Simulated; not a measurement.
## Magnetic state of VBr3 from several starts

Aim: find out whether VBr3 carries moments, and which collinear order costs least.

Program: an electronic-structure code. Level of theory: r²SCAN with U = 1.6 eV on V d; plane-wave spin-polarised DFT, collinear, default PAW files, self-consistent single point. Results are calculated unless marked as measured.

Report form: the programs' logs are mostly left out.

In doubt: warnings of the run leave room for a lower electronic state (step 3), so energies may not be the lowest and differences between runs may mislead.

## (1) Starting point

The structure is hexagonal, space group P6_3/mmc (No. 194). Conventional cell: a = 9.943 Å, b = 9.943 Å, c = 3.363 Å, α = 90.00°, β = 90.00°, γ = 120.00°. Nearest to V lie 6 Br at 2.56 Å. Nearest to Br lie 2 V at 2.56 Å. Farther neighbours and most contacts between anions are not listed.

## (2) Start 1: ferro ++

All moments start parallel, the simplest order.

The input, input.yaml:

```yaml
crystal:
  lattice:
    - [9.9426835991, 0.0, 0.0]
    - [-4.9713417996, 8.6106165786, 0.0]
    - [0.0, 0.0, 3.363495]
  atoms:
    - { symbol: V, position: [0.66666667, 0.33333333, 0.25], spin: 2.0 }
    - { symbol: V, position: [0.33333333, 0.66666667, 0.75], spin: 2.0 }
    - { symbol: Br, position: [0.44195, 0.220975, 0.75] }
    - { symbol: Br, position: [0.779025, 0.220975, 0.75] }
    - { symbol: Br, position: [0.779025, 0.55805, 0.75] }
    - { symbol: Br, position: [0.55805, 0.779025, 0.25] }
    - { symbol: Br, position: [0.220975, 0.779025, 0.25] }
    - { symbol: Br, position: [0.220975, 0.44195, 0.25] }
magnetization:
  spin_polarized: true
kpoints:
  mp_grid: { grid: [4, 4, 8] }
hamiltonian:
  xc: r2scan
  hubbard:
    sites: [{ species: V, l: d, u_eff: 1.6 }]
    projectors: ortho-atomic
scf:
  occupations: { method: fermi_dirac, width: 0.02 }
checkpoint:
  write: ground.run
  compress: false
  write_wavefunctions: false
  write_every: 100000
```

Command:

```bash
$ dft run input.yaml --threads 4 --pin off --max-ram 8192MiB --backend cpu --events-out ev --progress --plain --runs-dir out
```

Wall time 11 min (4 threads of Arm Neoverse V1, shared host); peak memory 3.3 GiB.

The run was cut off at the time limit after its SCF loop had closed; no result of it is taken.

The program's message: “Error: SIGTERM received: cancelled ahead of the end of the searches for a lower state and the checks behind the self-consistent cycle: the result that stood is reported, with what was made of it, and …”

## (3) Run 2 (antiferro q=(0,0,1/2) +−+−)

Wavevectors q are in fractions of the reciprocal vectors of the first cell as typed.

Now an order with opposed moments, at the same cutoff and smearing.

This order needs a doubled cell of 16 atoms.

input.yaml, the sections that differ from step 2:

```yaml
crystal:
  lattice:
    - [9.9426835991, 0.0, 0.0]
    - [-4.9713417996, 8.6106165786, 0.0]
    - [0.0, 0.0, 6.72699]
  atoms:
    - { symbol: V, position: [0.66666667, 0.33333333, 0.125], spin: 2.0 }
    - { symbol: V, position: [0.66666667, 0.33333333, 0.625], spin: -2.0 }
    - { symbol: V, position: [0.33333333, 0.66666667, 0.375], spin: 2.0 }
    - { symbol: V, position: [0.33333333, 0.66666667, 0.875], spin: -2.0 }
    - { symbol: Br, position: [0.44195, 0.220975, 0.375] }
    - { symbol: Br, position: [0.44195, 0.220975, 0.875] }
    - { symbol: Br, position: [0.779025, 0.220975, 0.375] }
    - { symbol: Br, position: [0.779025, 0.220975, 0.875] }
    - { symbol: Br, position: [0.779025, 0.55805, 0.375] }
    - { symbol: Br, position: [0.779025, 0.55805, 0.875] }
    - { symbol: Br, position: [0.55805, 0.779025, 0.125] }
    - { symbol: Br, position: [0.55805, 0.779025, 0.625] }
    - { symbol: Br, position: [0.220975, 0.779025, 0.125] }
    - { symbol: Br, position: [0.220975, 0.779025, 0.625] }
    - { symbol: Br, position: [0.220975, 0.44195, 0.125] }
    - { symbol: Br, position: [0.220975, 0.44195, 0.625] }
kpoints:
  mp_grid: { grid: [4, 4, 4] }
# magnetization, hamiltonian, scf, checkpoint: as in step 2
```

It took 2.6 min on 4 threads; peak memory 4.7 GiB; 10 min of CPU time.

Site moment by atom:

```
atom  site moment (μB)
  V1              2.01
  V2             -2.01
  V3              2.01
  V4             -2.01
 Br5              0.00
 Br6              0.00
 Br7              0.00
 Br8              0.00
 Br9              0.00
Br10              0.00
Br11              0.00
Br12              0.00
Br13              0.00
Br14              0.00
Br15              0.00
Br16              0.00
```

The run ends antiferromagnetic, with moments up to 2.01 μB.

## (4) Run 3 (antiferro q=(0,1/2,0) +−−+)

The density is converged from the given moments; the state reached depends on that start.

The shells start from the occupation matrices of the lowest run so far, in the hope that the orders share one orbital state.

The cell is doubled to 16 atoms to hold this order.

This run holds the same structure in another cell (b 9.943 → 19.885 Å, c 6.727 → 3.363 Å).

The input, input.yaml:

```yaml
crystal:
  lattice:
    - [9.9426835991, 0.0, 0.0]
    - [-9.9426835992, 17.2212331572, 0.0]
    - [0.0, 0.0, 3.363495]
  atoms:
    - { symbol: V, position: [0.66666667, 0.166666665, 0.25], spin: 2.0 }
    - { symbol: V, position: [0.66666667, 0.666666665, 0.25], spin: -2.0 }
    - { symbol: V, position: [0.33333333, 0.333333335, 0.75], spin: -2.0 }
    - { symbol: V, position: [0.33333333, 0.833333335, 0.75], spin: 2.0 }
    - { symbol: Br, position: [0.44195, 0.1104875, 0.75] }
    - { symbol: Br, position: [0.44195, 0.6104875, 0.75] }
    - { symbol: Br, position: [0.779025, 0.1104875, 0.75] }
    - { symbol: Br, position: [0.779025, 0.6104875, 0.75] }
    - { symbol: Br, position: [0.779025, 0.279025, 0.75] }
    - { symbol: Br, position: [0.779025, 0.779025, 0.75] }
    - { symbol: Br, position: [0.55805, 0.3895125, 0.25] }
    - { symbol: Br, position: [0.55805, 0.8895125, 0.25] }
    - { symbol: Br, position: [0.220975, 0.3895125, 0.25] }
    - { symbol: Br, position: [0.220975, 0.8895125, 0.25] }
    - { symbol: Br, position: [0.220975, 0.220975, 0.25] }
    - { symbol: Br, position: [0.220975, 0.720975, 0.25] }
magnetization:
  spin_polarized: true
kpoints:
  mp_grid: { grid: [4, 2, 8] }
hamiltonian:
  xc: r2scan
  hubbard:
    occupation_matrices:
      a0_more:
        matrix:
          - [0.9887, 0.0, 0.0, 0.0, 0.0]
          - [0.0, 0.2936, 0.0, 0.0, -0.0043]
          - [0.0, 0.0, 0.2936, -0.0043, 0.0]
          - [0.0, 0.0, -0.0043, 0.6675, 0.0]
          - [0.0, -0.0043, 0.0, 0.0, 0.6675]
      a0_less:
        matrix:
          - [0.0507, 0.0, 0.0, 0.0, 0.0]
          - [0.0, 0.2013, 0.0, 0.0, 0.0005]
          - [0.0, 0.0, 0.2013, 0.0005, 0.0]
          - [0.0, 0.0, 0.0005, 0.0842, 0.0]
          - [0.0, 0.0005, 0.0, 0.0, 0.0842]
      a1_more:
        matrix:
          - [0.9887, 0.0, 0.0, 0.0, 0.0]
          - [0.0, 0.2936, 0.0, 0.0, -0.0043]
          - [0.0, 0.0, 0.2936, -0.0043, 0.0]
          - [0.0, 0.0, -0.0043, 0.6675, 0.0]
          - [0.0, -0.0043, 0.0, 0.0, 0.6675]
      a1_less:
        matrix:
          - [0.0507, 0.0, 0.0, 0.0, 0.0]
          - [0.0, 0.2013, 0.0, 0.0, 0.0005]
          - [0.0, 0.0, 0.2013, 0.0005, 0.0]
          - [0.0, 0.0, 0.0005, 0.0842, 0.0]
          - [0.0, 0.0005, 0.0, 0.0, 0.0842]
    sites:
      - { site: 0, l: d, u_eff: 1.6, starting_ns: [{ spin: up, occupation_matrix: a0_more }, { spin: down, occupation_matrix: a0_less }] }
      - { site: 1, l: d, u_eff: 1.6, starting_ns: [{ spin: up, occupation_matrix: a0_less }, { spin: down, occupation_matrix: a0_more }] }
      - { site: 2, l: d, u_eff: 1.6, starting_ns: [{ spin: up, occupation_matrix: a1_less }, { spin: down, occupation_matrix: a1_more }] }
      - { site: 3, l: d, u_eff: 1.6, starting_ns: [{ spin: up, occupation_matrix: a1_more }, { spin: down, occupation_matrix: a1_less }] }
    projectors: ortho-atomic
scf:
  occupations: { method: fermi_dirac, width: 0.02 }
  lower_state_search: "off"
checkpoint:
  write: ground.run
  compress: false
  write_wavefunctions: false
  write_every: 100000
```

Wall time 2.8 min (4 threads); peak memory 4.9 GiB; 11 min of CPU time.

Site moment by atom:

```
atom  site moment (μB)
  V1              1.89
  V2             -1.89
  V3             -1.89
  V4              1.89
 Br5             -0.04
 Br6              0.04
 Br7             -0.04
 Br8              0.04
 Br9             -0.04
Br10              0.04
Br11              0.04
Br12             -0.04
Br13              0.04
Br14             -0.04
Br15              0.04
Br16             -0.04
```

The run ends antiferromagnetic, with moments up to 1.89 μB.

## (5) Start 4: antiferro +−

A self-consistent run from these starting moments shows which magnetic state they lead to.

To compare like with like, the orbital state of the lowest run so far is carried over.

The input, input.yaml:

```yaml
crystal:
  lattice:
    - [9.9426835991, 0.0, 0.0]
    - [-4.9713417996, 8.6106165786, 0.0]
    - [0.0, 0.0, 3.363495]
  atoms:
    - { symbol: V, position: [0.66666667, 0.33333333, 0.25], spin: 2.0 }
    - { symbol: V, position: [0.33333333, 0.66666667, 0.75], spin: -2.0 }
    - { symbol: Br, position: [0.44195, 0.220975, 0.75] }
    - { symbol: Br, position: [0.779025, 0.220975, 0.75] }
    - { symbol: Br, position: [0.779025, 0.55805, 0.75] }
    - { symbol: Br, position: [0.55805, 0.779025, 0.25] }
    - { symbol: Br, position: [0.220975, 0.779025, 0.25] }
    - { symbol: Br, position: [0.220975, 0.44195, 0.25] }
magnetization:
  spin_polarized: true
kpoints:
  mp_grid: { grid: [4, 4, 8] }
hamiltonian:
  xc: r2scan
  hubbard:
    occupation_matrices:
      a0_more:
        matrix:
          - [0.9956, 0.0, 0.0, 0.0, 0.0]
          - [0.0, 0.3159, 0.0, 0.0, 0.0]
          - [0.0, 0.0, 0.3135, 0.0, 0.0]
          - [0.0, 0.0, 0.0, 0.9942, 0.0]
          - [0.0, 0.0, 0.0, 0.0, 0.1619]
      a0_less:
        matrix:
          - [0.051, 0.0, 0.0, 0.0002, 0.0]
          - [0.0, 0.2188, 0.0, 0.0, 0.0]
          - [0.0, 0.0, 0.2164, 0.0, 0.0]
          - [0.0002, 0.0, 0.0, 0.0842, 0.0]
          - [0.0, 0.0, 0.0, 0.0, 0.1066]
      a1_more:
        matrix:
          - [0.9956, 0.0, 0.0, 0.0, 0.0]
          - [0.0, 0.3159, 0.0, 0.0, 0.0]
          - [0.0, 0.0, 0.3135, 0.0, 0.0]
          - [0.0, 0.0, 0.0, 0.9942, 0.0]
          - [0.0, 0.0, 0.0, 0.0, 0.1619]
      a1_less:
        matrix:
          - [0.051, 0.0, 0.0, 0.0002, 0.0]
          - [0.0, 0.2188, 0.0, 0.0, 0.0]
          - [0.0, 0.0, 0.2164, 0.0, 0.0]
          - [0.0002, 0.0, 0.0, 0.0842, 0.0]
          - [0.0, 0.0, 0.0, 0.0, 0.1066]
    sites:
      - { site: 0, l: d, u_eff: 1.6, starting_ns: [{ spin: up, occupation_matrix: a0_more }, { spin: down, occupation_matrix: a0_less }] }
      - { site: 1, l: d, u_eff: 1.6, starting_ns: [{ spin: up, occupation_matrix: a1_less }, { spin: down, occupation_matrix: a1_more }] }
    projectors: ortho-atomic
scf:
  occupations: { method: fermi_dirac, width: 0.02 }
  lower_state_search: "off"
checkpoint:
  write: ground.run
  compress: false
  write_wavefunctions: false
  write_every: 100000
```

Run time: 90 s. Hardware: 4 threads; peak memory 1.8 GiB.

The run ends antiferromagnetic, with moments up to 1.89 μB.

## (6) Start 5: antiferro q=(0,1/2,0) +−+−

The shells start from the occupation matrices of the lowest run so far, in the hope that the orders share one orbital state.

This order needs a doubled cell of 16 atoms.

The input, input.yaml:

```yaml
crystal:
  lattice:
    - [9.9426835991, 0.0, 0.0]
    - [-9.9426835992, 17.2212331572, 0.0]
    - [0.0, 0.0, 3.363495]
  atoms:
    - { symbol: V, position: [0.66666667, 0.166666665, 0.25], spin: 2.0 }
    - { symbol: V, position: [0.66666667, 0.666666665, 0.25], spin: -2.0 }
    - { symbol: V, position: [0.33333333, 0.333333335, 0.75], spin: 2.0 }
    - { symbol: V, position: [0.33333333, 0.833333335, 0.75], spin: -2.0 }
    - { symbol: Br, position: [0.44195, 0.1104875, 0.75] }
    - { symbol: Br, position: [0.44195, 0.6104875, 0.75] }
    - { symbol: Br, position: [0.779025, 0.1104875, 0.75] }
    - { symbol: Br, position: [0.779025, 0.6104875, 0.75] }
    - { symbol: Br, position: [0.779025, 0.279025, 0.75] }
    - { symbol: Br, position: [0.779025, 0.779025, 0.75] }
    - { symbol: Br, position: [0.55805, 0.3895125, 0.25] }
    - { symbol: Br, position: [0.55805, 0.8895125, 0.25] }
    - { symbol: Br, position: [0.220975, 0.3895125, 0.25] }
    - { symbol: Br, position: [0.220975, 0.8895125, 0.25] }
    - { symbol: Br, position: [0.220975, 0.220975, 0.25] }
    - { symbol: Br, position: [0.220975, 0.720975, 0.25] }
magnetization:
  spin_polarized: true
kpoints:
  mp_grid: { grid: [4, 2, 8] }
hamiltonian:
  xc: r2scan
  hubbard:
    occupation_matrices:
      a0_more:
        matrix:
          - [0.9956, 0.0, 0.0, 0.0, 0.0]
          - [0.0, 0.3159, 0.0, 0.0, 0.0]
          - [0.0, 0.0, 0.3135, 0.0, 0.0]
          - [0.0, 0.0, 0.0, 0.9942, 0.0]
          - [0.0, 0.0, 0.0, 0.0, 0.1619]
      a0_less:
        matrix:
          - [0.051, 0.0, 0.0, 0.0003, 0.0]
          - [0.0, 0.2187, 0.0, 0.0, 0.0]
          - [0.0, 0.0, 0.2164, 0.0, 0.0]
          - [0.0003, 0.0, 0.0, 0.0844, 0.0]
          - [0.0, 0.0, 0.0, 0.0, 0.1066]
      a1_more:
        matrix:
          - [0.9956, 0.0, 0.0, 0.0, 0.0]
          - [0.0, 0.3159, 0.0, 0.0, 0.0]
          - [0.0, 0.0, 0.3135, 0.0, 0.0]
          - [0.0, 0.0, 0.0, 0.9942, 0.0]
          - [0.0, 0.0, 0.0, 0.0, 0.1619]
      a1_less:
        matrix:
          - [0.051, 0.0, 0.0, 0.0003, 0.0]
          - [0.0, 0.2187, 0.0, 0.0, 0.0]
          - [0.0, 0.0, 0.2164, 0.0, 0.0]
          - [0.0003, 0.0, 0.0, 0.0844, 0.0]
          - [0.0, 0.0, 0.0, 0.0, 0.1066]
    sites:
      - { site: 0, l: d, u_eff: 1.6, starting_ns: [{ spin: up, occupation_matrix: a0_more }, { spin: down, occupation_matrix: a0_less }] }
      - { site: 1, l: d, u_eff: 1.6, starting_ns: [{ spin: up, occupation_matrix: a0_less }, { spin: down, occupation_matrix: a0_more }] }
      - { site: 2, l: d, u_eff: 1.6, starting_ns: [{ spin: up, occupation_matrix: a1_more }, { spin: down, occupation_matrix: a1_less }] }
      - { site: 3, l: d, u_eff: 1.6, starting_ns: [{ spin: up, occupation_matrix: a1_less }, { spin: down, occupation_matrix: a1_more }] }
    projectors: ortho-atomic
scf:
  occupations: { method: fermi_dirac, width: 0.02 }
  lower_state_search: "off"
checkpoint:
  write: ground.run
  compress: false
  write_wavefunctions: false
  write_every: 100000
```

Elapsed: 1.9 min, on 4 threads; peak memory 4.6 GiB.

The run ends antiferromagnetic, with moments up to 1.89 μB.

## (7) Order 6, typed as antiferro +−

An open shell under U can end in several orbital states, so this order is run again from the occupation matrices of the lowest run so far.

The input, input.yaml:

```yaml
crystal:
  lattice:
    - [9.9426835991, 0.0, 0.0]
    - [-4.9713417996, 8.6106165786, 0.0]
    - [0.0, 0.0, 3.363495]
  atoms:
    - { symbol: V, position: [0.66666667, 0.33333333, 0.25], spin: 2.0 }
    - { symbol: V, position: [0.33333333, 0.66666667, 0.75], spin: -2.0 }
    - { symbol: Br, position: [0.44195, 0.220975, 0.75] }
    - { symbol: Br, position: [0.779025, 0.220975, 0.75] }
    - { symbol: Br, position: [0.779025, 0.55805, 0.75] }
    - { symbol: Br, position: [0.55805, 0.779025, 0.25] }
    - { symbol: Br, position: [0.220975, 0.779025, 0.25] }
    - { symbol: Br, position: [0.220975, 0.44195, 0.25] }
magnetization:
  spin_polarized: true
kpoints:
  mp_grid: { grid: [4, 4, 8] }
hamiltonian:
  xc: r2scan
  hubbard:
    occupation_matrices:
      a0_more:
        matrix:
          - [0.9956, 0.0, 0.0, 0.0, 0.0]
          - [0.0, 0.3159, 0.0, 0.0, 0.0]
          - [0.0, 0.0, 0.3134, 0.0, 0.0]
          - [0.0, 0.0, 0.0, 0.9942, 0.0]
          - [0.0, 0.0, 0.0, 0.0, 0.1622]
      a0_less:
        matrix:
          - [0.051, 0.0, 0.0, 0.0003, 0.0]
          - [0.0, 0.2187, 0.0, 0.0, 0.0]
          - [0.0, 0.0, 0.2164, 0.0, 0.0]
          - [0.0003, 0.0, 0.0, 0.0844, 0.0]
          - [0.0, 0.0, 0.0, 0.0, 0.1065]
      a1_more:
        matrix:
          - [0.9956, 0.0, 0.0, 0.0, 0.0]
          - [0.0, 0.3159, 0.0, 0.0, 0.0]
          - [0.0, 0.0, 0.3134, 0.0, 0.0]
          - [0.0, 0.0, 0.0, 0.9942, 0.0]
          - [0.0, 0.0, 0.0, 0.0, 0.1622]
      a1_less:
        matrix:
          - [0.051, 0.0, 0.0, 0.0003, 0.0]
          - [0.0, 0.2187, 0.0, 0.0, 0.0]
          - [0.0, 0.0, 0.2164, 0.0, 0.0]
          - [0.0003, 0.0, 0.0, 0.0844, 0.0]
          - [0.0, 0.0, 0.0, 0.0, 0.1065]
    sites:
      - { site: 0, l: d, u_eff: 1.6, starting_ns: [{ spin: up, occupation_matrix: a0_more }, { spin: down, occupation_matrix: a0_less }] }
      - { site: 1, l: d, u_eff: 1.6, starting_ns: [{ spin: up, occupation_matrix: a1_less }, { spin: down, occupation_matrix: a1_more }] }
    projectors: ortho-atomic
scf:
  occupations: { method: fermi_dirac, width: 0.02 }
  lower_state_search: "off"
checkpoint:
  write: ground.run
  compress: false
  write_wavefunctions: false
  write_every: 100000
```

Elapsed: 90 s, on 4 threads; peak memory 1.8 GiB.

The run ends antiferromagnetic, with moments up to 1.89 μB.

It ends on the same state as the earlier run of this order.

## (8) Run 7 (antiferro q=(0,1/2,0) +−−+)

The same order again, its shells started from the orbital state of the lowest run.

The input, input.yaml:

```yaml
crystal:
  lattice:
    - [9.9426835991, 0.0, 0.0]
    - [-9.9426835992, 17.2212331572, 0.0]
    - [0.0, 0.0, 3.363495]
  atoms:
    - { symbol: V, position: [0.66666667, 0.166666665, 0.25], spin: 2.0 }
    - { symbol: V, position: [0.66666667, 0.666666665, 0.25], spin: -2.0 }
    - { symbol: V, position: [0.33333333, 0.333333335, 0.75], spin: -2.0 }
    - { symbol: V, position: [0.33333333, 0.833333335, 0.75], spin: 2.0 }
    - { symbol: Br, position: [0.44195, 0.1104875, 0.75] }
    - { symbol: Br, position: [0.44195, 0.6104875, 0.75] }
    - { symbol: Br, position: [0.779025, 0.1104875, 0.75] }
    - { symbol: Br, position: [0.779025, 0.6104875, 0.75] }
    - { symbol: Br, position: [0.779025, 0.279025, 0.75] }
    - { symbol: Br, position: [0.779025, 0.779025, 0.75] }
    - { symbol: Br, position: [0.55805, 0.3895125, 0.25] }
    - { symbol: Br, position: [0.55805, 0.8895125, 0.25] }
    - { symbol: Br, position: [0.220975, 0.3895125, 0.25] }
    - { symbol: Br, position: [0.220975, 0.8895125, 0.25] }
    - { symbol: Br, position: [0.220975, 0.220975, 0.25] }
    - { symbol: Br, position: [0.220975, 0.720975, 0.25] }
magnetization:
  spin_polarized: true
kpoints:
  mp_grid: { grid: [4, 2, 8] }
hamiltonian:
  xc: r2scan
  hubbard:
    occupation_matrices:
      a0_more:
        matrix:
          - [0.9956, 0.0, 0.0, 0.0, 0.0]
          - [0.0, 0.3159, 0.0, 0.0, 0.0]
          - [0.0, 0.0, 0.3134, 0.0, 0.0]
          - [0.0, 0.0, 0.0, 0.9942, 0.0]
          - [0.0, 0.0, 0.0, 0.0, 0.1622]
      a0_less:
        matrix:
          - [0.051, 0.0, 0.0, 0.0003, 0.0]
          - [0.0, 0.2187, 0.0, 0.0, 0.0]
          - [0.0, 0.0, 0.2164, 0.0, 0.0]
          - [0.0003, 0.0, 0.0, 0.0844, 0.0]
          - [0.0, 0.0, 0.0, 0.0, 0.1065]
      a1_more:
        matrix:
          - [0.9956, 0.0, 0.0, 0.0, 0.0]
          - [0.0, 0.3159, 0.0, 0.0, 0.0]
          - [0.0, 0.0, 0.3134, 0.0, 0.0]
          - [0.0, 0.0, 0.0, 0.9942, 0.0]
          - [0.0, 0.0, 0.0, 0.0, 0.1622]
      a1_less:
        matrix:
          - [0.051, 0.0, 0.0, 0.0003, 0.0]
          - [0.0, 0.2187, 0.0, 0.0, 0.0]
          - [0.0, 0.0, 0.2164, 0.0, 0.0]
          - [0.0003, 0.0, 0.0, 0.0844, 0.0]
          - [0.0, 0.0, 0.0, 0.0, 0.1065]
    sites:
      - { site: 0, l: d, u_eff: 1.6, starting_ns: [{ spin: up, occupation_matrix: a0_more }, { spin: down, occupation_matrix: a0_less }] }
      - { site: 1, l: d, u_eff: 1.6, starting_ns: [{ spin: up, occupation_matrix: a0_less }, { spin: down, occupation_matrix: a0_more }] }
      - { site: 2, l: d, u_eff: 1.6, starting_ns: [{ spin: up, occupation_matrix: a1_less }, { spin: down, occupation_matrix: a1_more }] }
      - { site: 3, l: d, u_eff: 1.6, starting_ns: [{ spin: up, occupation_matrix: a1_more }, { spin: down, occupation_matrix: a1_less }] }
    projectors: ortho-atomic
scf:
  occupations: { method: fermi_dirac, width: 0.02 }
  lower_state_search: "off"
checkpoint:
  write: ground.run
  compress: false
  write_wavefunctions: false
  write_every: 100000
```

Run time: 1.8 min. Hardware: 4 threads; peak memory 4.6 GiB.

The run ends antiferromagnetic, with moments up to 1.89 μB.

It ends on the same state as the earlier run of this order.

(Continued in part 2 of 2.)

[Logs and program files are shortened in this print: banners, set-up blocks, solver, clock and traceback lines can be left out without a mark of their own.]

[Logs are printed without paths, hosts, clocks, repeated set-up lines and the standing remarks that a program may print on its own settings, such as how far it seeks lower states.]

[Hosts, paths, dates, database ids (printed as entryN), source tags and the programs' standing remarks are cut or masked in the printed files.]

[Where a cell is said to come from a database of computed structures, the database is the Materials Project.]
